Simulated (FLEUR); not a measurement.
# LiVS2: parallel and opposed starts, part 2 of 2

A self-consistent run ends on one state, which hangs on the start. Several orders of LiVS2 are started in FLEUR and their energies compared.

FLEUR MaX-R8.1; PBE; all-electron FLAPW, Dirac cores, scalar-relativistic bands.

So far, largest spin moment in the muffin-tin sphere (μB): step 2 (order 1, typed as ferro +) 1.68; step 3 (order 2, typed as antiferro q=(0,1/2,0) +-) 1.56; step 4 (run 3 (antiferro q=(0,0,1/2) +-)) 1.60; step 5 (run 4 (antiferro q=(0,1/2,1/2) +-)) 1.56.

**6. Start 5: no spin polarisation**

A spinless run gives the zero against which the gain from the moments is read.

The k list default-1 (kpts.xml, not shown) is a Γ-centred 8×8×4 mesh.

File inp.xml:

```
<?xml version="1.0" encoding="UTF-8" standalone="no"?>
<fleurInput fleurInputVersion="0.39">
   <comment>
      LiVS2
   </comment>
   <calculationSetup>
      <cutoffs Kmax="4.24" Gmax="12.7" GmaxXC="12.7" numbands="0"/>
      <scfLoop itmax="90" minDistance="0.00002" maxIterBroyd="15" imix="Anderson" alpha="0.05" precondParam="0.0" spinf="2.0" sdNocoIR="T"/>
      <coreElectrons ctail="T" frcor="F" kcrel="0" coretail_lmax="0"/>
      <xcFunctional name="pbe" relativisticCorrections="F"/>
      <magnetism jspins="1"/>
      <soc l_soc="F" theta="0.0" phi="0.0" spav="F"/>
      <expertModes spex="0" secvar="F"/>
      <geometryOptimization l_f="F" forcealpha="1.0" forcemix="BFGS" epsdisp="0.00001" epsforce="0.00001"/>
      <ldaU l_linMix="F" mixParam="0.05" spinf="1.0"/>
   </calculationSetup>
   <cell>
      <bzIntegration valenceElectrons="26.0" mode="hist" fermiSmearingEnergy="0.00293995">
         <kPointListSelection listName="default-1"/>
         <xi:include xmlns:xi="http://www.w3.org/2001/XInclude" href="kpts.xml"> </xi:include>
      </bzIntegration>
      <xi:include xmlns:xi="http://www.w3.org/2001/XInclude" href="sym.xml"> </xi:include>
      <bulkLattice scale="1.0">
         <bravaisMatrix>
            <row-1>    6.3878412189664822     0.0000000000000000     0.0000000000000000</row-1>
            <row-2>   -3.1939206094926900     5.5320327709778985     0.0000000000000000</row-2>
            <row-3>    0.0000000000000000     0.0000000000000000    11.5993279254072590</row-3>
         </bravaisMatrix>
      </bulkLattice>
   </cell>
   <atomSpecies>
      <species name="Lithium (Li)" element="Li" atomicNumber="3">
         <mtSphere radius="2.8" gridPoints="925" logIncrement="0.011"/>
         <atomicCutoffs lmax="10" lnonsphr="8"/>
         <electronConfig flipSpins="F">
            <coreConfig>(1s1/2)</coreConfig>
            <valenceConfig>(2s1/2)</valenceConfig>
            <stateOccupation state="(2s1/2)" spinUp="0.500000" spinDown="0.500000"/>
         </electronConfig>
         <energyParameters s="2" p="2" d="3" f="4"/>
      </species>
      <species name="Vanadium (V)" element="V" atomicNumber="23">
         <mtSphere radius="2.71" gridPoints="895" logIncrement="0.014"/>
         <atomicCutoffs lmax="10" lnonsphr="8"/>
         <electronConfig flipSpins="F">
            <coreConfig>(1s1/2) (2s1/2) (2p1/2) (2p3/2)</coreConfig>
            <valenceConfig>(3s1/2) (3p1/2) (3p3/2) (4s1/2) (3d3/2) (3d5/2)</valenceConfig>
            <stateOccupation state="(3d3/2)" spinUp="0.600000" spinDown="0.600000"/>
            <stateOccupation state="(3d5/2)" spinUp="0.900000" spinDown="0.900000"/>
         </electronConfig>
         <energyParameters s="4" p="4" d="3" f="4"/>
         <lo type="SCLO" l="0" n="3" eDeriv="0"/>
         <lo type="SCLO" l="1" n="3" eDeriv="0"/>
      </species>
      <species name="Sulfur (S)" element="S" atomicNumber="16">
         <mtSphere radius="1.77" gridPoints="585" logIncrement="0.02"/>
         <atomicCutoffs lmax="6" lnonsphr="4"/>
         <electronConfig flipSpins="F">
            <coreConfig>(1s1/2) (2s1/2) (2p1/2) (2p3/2)</coreConfig>
            <valenceConfig>(3s1/2) (3p1/2) (3p3/2)</valenceConfig>
            <stateOccupation state="(3p1/2)" spinUp="0.666667" spinDown="0.666667"/>
            <stateOccupation state="(3p3/2)" spinUp="1.333333" spinDown="1.333333"/>
         </electronConfig>
         <energyParameters s="3" p="3" d="3" f="4"/>
      </species>
   </atomSpecies>
   <atomGroups>
      <atomGroup species="Lithium (Li)">
         <relPos label="                   1">.0000000000 .0000000000 1.000/2.000</relPos>
         <force calculate="T" relaxXYZ="TTT"/>
      </atomGroup>
      <atomGroup species="Vanadium (V)">
         <relPos label="                   2">.0000000000 .0000000000 .0000000000</relPos>
         <force calculate="T" relaxXYZ="TTT"/>
      </atomGroup>
      <atomGroup species="Sulfur (S)">
         <relPos label="                   3">1.000/3.000 -1.000/3.000 .2350000000</relPos>
         <relPos label="                   4">-1.000/3.000 1.000/3.000 -.2350000000</relPos>
         <force calculate="T" relaxXYZ="TTT"/>
      </atomGroup>
   </atomGroups>
   <output dos="F" band="F" slice="F">
      <bandDOS minEnergy="-.5*Htr" maxEnergy="0.5*Htr" sigma="0.015" storeEVData="T"/>
      <plotting iplot="0" polar="F">
         <plot TwoD="T" vec1="  1.0  0.0  0.0" vec2="  0.0  1.0  0.0" vec3="  0.0  0.0  1.0" zero="  0.0  0.0  0.0" file="plot"/>
      </plotting>
      <moessbauerParams electricFieldGradient="F" isomerShift="F" coreHyperfine="F" valenceHyperfine="F"/>
   </output>
</fleurInput>
```

File crystal.txt:

```
LiVS2
&input film=F cartesian=F /
3.38029999999  0.00000000000  0.00000000000
-1.69015000000  2.92742567241  0.00000000000
0.00000000000  0.00000000000  6.13810000000
1.8897261246
1.0 1.0 1.0

4
3 0.00000000000  0.00000000000  0.50000000000
23 0.00000000000  0.00000000000  0.00000000000
16 0.33333333333  0.66666666667  0.23500000000
16 0.66666666667  0.33333333333  0.76500000000

&kpt div1=8 div2=8 div3=4 gamma=T /
```

Launch:

```
OMP_NUM_THREADS=1 inpgen -f crystal.txt > inpgen.log  # inp.xml is then edited as shown
OMP_NUM_THREADS=1 mpirun -n 4 fleur_MPI > fleur.log
```

It took 20 s on 4 MPI ranks of Intel Xeon 6975P-C (Granite Rapids), shared host; peak memory 0.31 GiB.

Read from the output:

```yaml
free_energy: -47766.7977 eV
program_s_band_gap_on_this_mesh_in_a_metal_only_a_level_spacing: 0.04538 eV
final_state: non-magnetic (no spin polarisation)
```

It lies 37.3 meV a seeded atom over the first start.

**7. Energies of the orders**

Free energies are divided by the number of seeded atoms, so that cells of unlike size compare. Wavevectors q in the names are fractions of the primitive cell's reciprocal vectors.

Orders:

| start | final state | typed order kept | energy over the lowest (meV a seeded atom) | largest sphere moment (μB) | net moment (μB a primitive cell) | mesh matched | CPU time (s) |
| --- | --- | --- | --- | --- | --- | --- | --- |
| ferro + | ferromagnetic | yes | 105.6 | 1.683 | 1.785 | yes | 159.7 |
| antiferro q=(0,1/2,0) +- | antiferromagnetic | yes | 0 | 1.561 | 0 | yes | 1536 |
| antiferro q=(0,0,1/2) +- | antiferromagnetic | yes | 109.7 | 1.604 | 0 | yes | 481.5 |
| antiferro q=(0,1/2,1/2) +- | antiferromagnetic | yes | 3.564 | 1.556 | 0 | no | 1566 |
| no spin polarisation | non-magnetic | - | 142.9 | 0 | 0 | yes | 80.66 |

**8. Summary of results**

```yaml
lowest_state_found: antiferromagnetic (typed antiferro q=(0,1/2,0) +-)
largest_site_spin_moment: 1.56 μB
next_finished_state: antiferromagnetic, 3.56 meV a seeded atom higher
energy_gained_by_spin_polarisation: 143 meV a seeded atom
```

**Reading.** The lowest state found is antiferromagnetic, reached from the start antiferro q=(0,1/2,0) +-, with moments up to 1.56 μB. The next finished state costs 3.6 meV a seeded atom. The k meshes of the cells are not all equivalent, which blurs small differences. This is the lowest of 5 finished starts, no proof of the ground state.

[Logs and program files are shortened in this print: banners, set-up blocks, solver, clock and traceback lines can be left out without a mark of their own.]

[Logs are printed without paths, hosts, clocks, repeated set-up lines and the standing remarks that a program may print on its own settings, such as how far it seeks lower states.]

[Hosts, paths, dates, database ids (printed as entryN), source tags and the programs' standing remarks are cut or masked in the printed files.]

[Where a cell is said to come from a database of computed structures, the database is the Materials Project.]
